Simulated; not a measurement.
**Collinear magnetic orders of FeI2**

Does FeI2 prefer parallel or opposed moments?

Calculated with an electronic-structure code; PBEsol with U = 4.5 eV on Fe d; plane-wave spin-polarised DFT, collinear, default PAW files, self-consistent single point.

Report form: the programs' logs are mostly left out.

## (1) The starting structure

It takes space group P-3m1 (No. 164, trigonal). The conventional cell has a = 4.038 Å, b = 4.038 Å, c = 7.041 Å, α = 90.00°, β = 90.00°, γ = 120.00°. Nearest to Fe lie 6 I at 2.83 Å. I has 3 Fe at 2.83 Å nearest. Farther neighbours and most contacts between anions are not listed.

## (2) Order 1, typed as ferro +

The first start has every moment pointing the same way.

Input file input.yaml:

```yaml
crystal:
  lattice:
    - [4.0375650635, 0.0, 0.0]
    - [-2.0187825317, 3.4966339144, 0.0]
    - [0.0, 0.0, 7.04060131]
  atoms:
    - { symbol: Fe, position: [0.0, 0.0, 0.0], spin: 4.0 }
    - { symbol: I, position: [0.33333333, 0.66666667, 0.2271585] }
    - { symbol: I, position: [0.66666667, 0.33333333, 0.7728415] }
magnetization:
  spin_polarized: true
kpoints:
  mp_grid: { grid: [10, 10, 6] }
hamiltonian:
  xc: pbesol
  hubbard:
    sites: [{ species: Fe, l: d, u_eff: 4.5 }]
    projectors: ortho-atomic
scf:
  occupations: { method: fermi_dirac, width: 0.05 }
checkpoint:
  write: ground.run
  compress: false
  write_wavefunctions: false
  write_every: 100000
```

Command:

```console
$ dft run input.yaml --threads 4 --pin off --max-ram 8192MiB --backend cpu --events-out ev --progress --plain --runs-dir out
```

Elapsed: 6.4 min, on 4 threads of Arm Neoverse V1, shared host; peak memory 4.4 GiB.

Site moment by atom:

```
atom  site moment (μB)
 Fe1              3.62
  I2              0.08
  I3              0.08
```

The run ends ferromagnetic, with moments up to 3.62 μB.

## (3) Start 2: antiferro q=(0,1/2,0) +−

Wavevectors q are in fractions of the reciprocal vectors of the first cell as typed.

Opposed moments come next; the k mesh has the same density, so that energies compare.

The shells start from the occupation matrices of the lowest run so far, in the hope that the orders share one orbital state.

The cell is doubled to 6 atoms to hold this order.

Input file input.yaml:

```yaml
crystal:
  lattice:
    - [4.0375650635, 0.0, 0.0]
    - [-4.0375650634, 6.9932678288, 0.0]
    - [0.0, 0.0, 7.04060131]
  atoms:
    - { symbol: Fe, position: [0.0, 0.0, 0.0], spin: 4.0 }
    - { symbol: Fe, position: [0.0, 0.5, 0.0], spin: -4.0 }
    - { symbol: I, position: [0.33333333, 0.333333335, 0.2271585] }
    - { symbol: I, position: [0.33333333, 0.833333335, 0.2271585] }
    - { symbol: I, position: [0.66666667, 0.166666665, 0.7728415] }
    - { symbol: I, position: [0.66666667, 0.666666665, 0.7728415] }
magnetization:
  spin_polarized: true
kpoints:
  mp_grid: { grid: [10, 5, 6] }
hamiltonian:
  xc: pbesol
  hubbard:
    occupation_matrices:
      a0_more:
        matrix:
          - [0.998, 0.0, 0.0, 0.0, -0.0001]
          - [0.0, 0.9976, 0.0001, -0.0004, -0.0002]
          - [0.0, 0.0001, 0.9975, 0.0003, -0.0004]
          - [0.0, -0.0004, 0.0003, 0.9967, 0.0005]
          - [-0.0001, -0.0002, -0.0004, 0.0005, 0.9972]
      a0_less:
        matrix:
          - [0.0245, -0.0065, -0.0038, -0.0021, -0.0036]
          - [-0.0065, 0.2018, -0.1412, 0.1845, -0.0532]
          - [-0.0038, -0.1412, 0.3649, -0.2663, 0.1845]
          - [-0.0021, 0.1845, -0.2663, 0.5591, -0.2919]
          - [-0.0036, -0.0532, 0.1845, -0.2919, 0.222]
    sites:
      - { site: 0, l: d, u_eff: 4.5, starting_ns: [{ spin: up, occupation_matrix: a0_more }, { spin: down, occupation_matrix: a0_less }] }
      - { site: 1, l: d, u_eff: 4.5, starting_ns: [{ spin: up, occupation_matrix: a0_less }, { spin: down, occupation_matrix: a0_more }] }
    projectors: ortho-atomic
scf:
  occupations: { method: fermi_dirac, width: 0.05 }
  lower_state_search: "off"
checkpoint:
  write: ground.run
  compress: false
  write_wavefunctions: false
  write_every: 100000
```

Run time: 1.7 min. Hardware: 4 threads; peak memory 2.7 GiB; 6.7 min of CPU time.

Site moment by atom:

| atom | site moment (μB) |
| --- | --- |
| Fe1 | 3.61 |
| Fe2 | -3.61 |
| I3 | -0.02 |
| I4 | 0.02 |
| I5 | 0.02 |
| I6 | -0.02 |

The run ends antiferromagnetic, with moments up to 3.61 μB, 1.11 meV an atom below the first run in free energy.

## (4) Start 3: ferro +

The density is converged from the given moments; the state reached depends on that start.

The same order again, its shells started from the orbital state of the lowest run.

Input file input.yaml:

```yaml
crystal:
  lattice:
    - [4.0375650635, 0.0, 0.0]
    - [-2.0187825317, 3.4966339144, 0.0]
    - [0.0, 0.0, 7.04060131]
  atoms:
    - { symbol: Fe, position: [0.0, 0.0, 0.0], spin: 4.0 }
    - { symbol: I, position: [0.33333333, 0.66666667, 0.2271585] }
    - { symbol: I, position: [0.66666667, 0.33333333, 0.7728415] }
magnetization:
  spin_polarized: true
kpoints:
  mp_grid: { grid: [10, 10, 6] }
hamiltonian:
  xc: pbesol
  hubbard:
    occupation_matrices:
      a0_more:
        matrix:
          - [0.998, 0.0, 0.0, 0.0001, -0.0001]
          - [0.0, 0.9974, 0.0001, -0.0005, -0.0003]
          - [0.0, 0.0001, 0.9974, 0.0004, -0.0004]
          - [0.0001, -0.0005, 0.0004, 0.9967, 0.0004]
          - [-0.0001, -0.0003, -0.0004, 0.0004, 0.9973]
      a0_less:
        matrix:
          - [0.0309, -0.0234, 0.027, -0.047, 0.0194]
          - [-0.0234, 0.1863, -0.1276, 0.1727, -0.0372]
          - [0.027, -0.1276, 0.3769, -0.2815, 0.1726]
          - [-0.047, 0.1727, -0.2815, 0.5861, -0.2739]
          - [0.0194, -0.0372, 0.1726, -0.2739, 0.1956]
    sites:
      - { site: 0, l: d, u_eff: 4.5, starting_ns: [{ spin: up, occupation_matrix: a0_more }, { spin: down, occupation_matrix: a0_less }] }
    projectors: ortho-atomic
scf:
  occupations: { method: fermi_dirac, width: 0.05 }
  lower_state_search: "off"
checkpoint:
  write: ground.run
  compress: false
  write_wavefunctions: false
  write_every: 100000
```

The job ended after 85 s (4 threads; peak memory 1.7 GiB).

Site moment by atom:

```csv
atom,site moment (μB)
Fe1,3.62
I2,0.08
I3,0.08
```

The run ends ferromagnetic, with moments up to 3.62 μB.

It ends on the same state as the earlier run of this order.

## (5) The states side by side

Lowest of the starts tried; no proof of the ground state. Ranking, by row:

| typed order | final state | order kept | energy over the lowest (meV an atom) | energy (meV a magnetic atom) | largest moment (μB) | net moment (μB a cell) | atoms |
| --- | --- | --- | --- | --- | --- | --- | --- |
| antiferro q=(0,1/2,0) +- | antiferromagnetic | yes | 0 | 0 | 3.609 | 0 | 6 |
| ferro + | ferromagnetic | yes | 1.108 | 3.323 | 3.619 | 4 | 3 |

## (6) What came out

```
lowest state found                : antiferromagnetic (typed antiferro q=(0,1/2,0) +−)
largest site moment in that state : 3.61 μB
net moment a cell in that state   : 0 μB
next state                        : ferromagnetic, 3.32 meV a magnetic atom higher
```

**Reading.** Of the runs that finished, the antiferromagnetic state from the start «antiferro q=(0,1/2,0) +−» lies lowest, with moments up to 3.61 μB, 3.3 meV a magnetic atom below the next, a ferromagnetic state. The moments on Fe change by no more than 1 % between the orders, so they keep their size.

To bear in mind: Only the starts of this study were tried; further patterns, canted and longer-period orders are not in the ranking. The cell is a computed entry of a database, at its computed volume; whether it is the phase that this substance takes at low temperature was not checked, so the results belong to this structure alone. The program's own search for lower states was off in the run that this rests on.

[Logs and program files are shortened in this print: banners, set-up blocks, solver, clock and traceback lines can be left out without a mark of their own.]

[Logs are printed without paths, hosts, clocks, repeated set-up lines and the standing remarks that a program may print on its own settings, such as how far it seeks lower states.]

[Hosts, paths, dates, database ids (printed as entryN), source tags and the programs' standing remarks are cut or masked in the printed files.]

[Where a cell is said to come from a database of computed structures, the database is the Materials Project.]
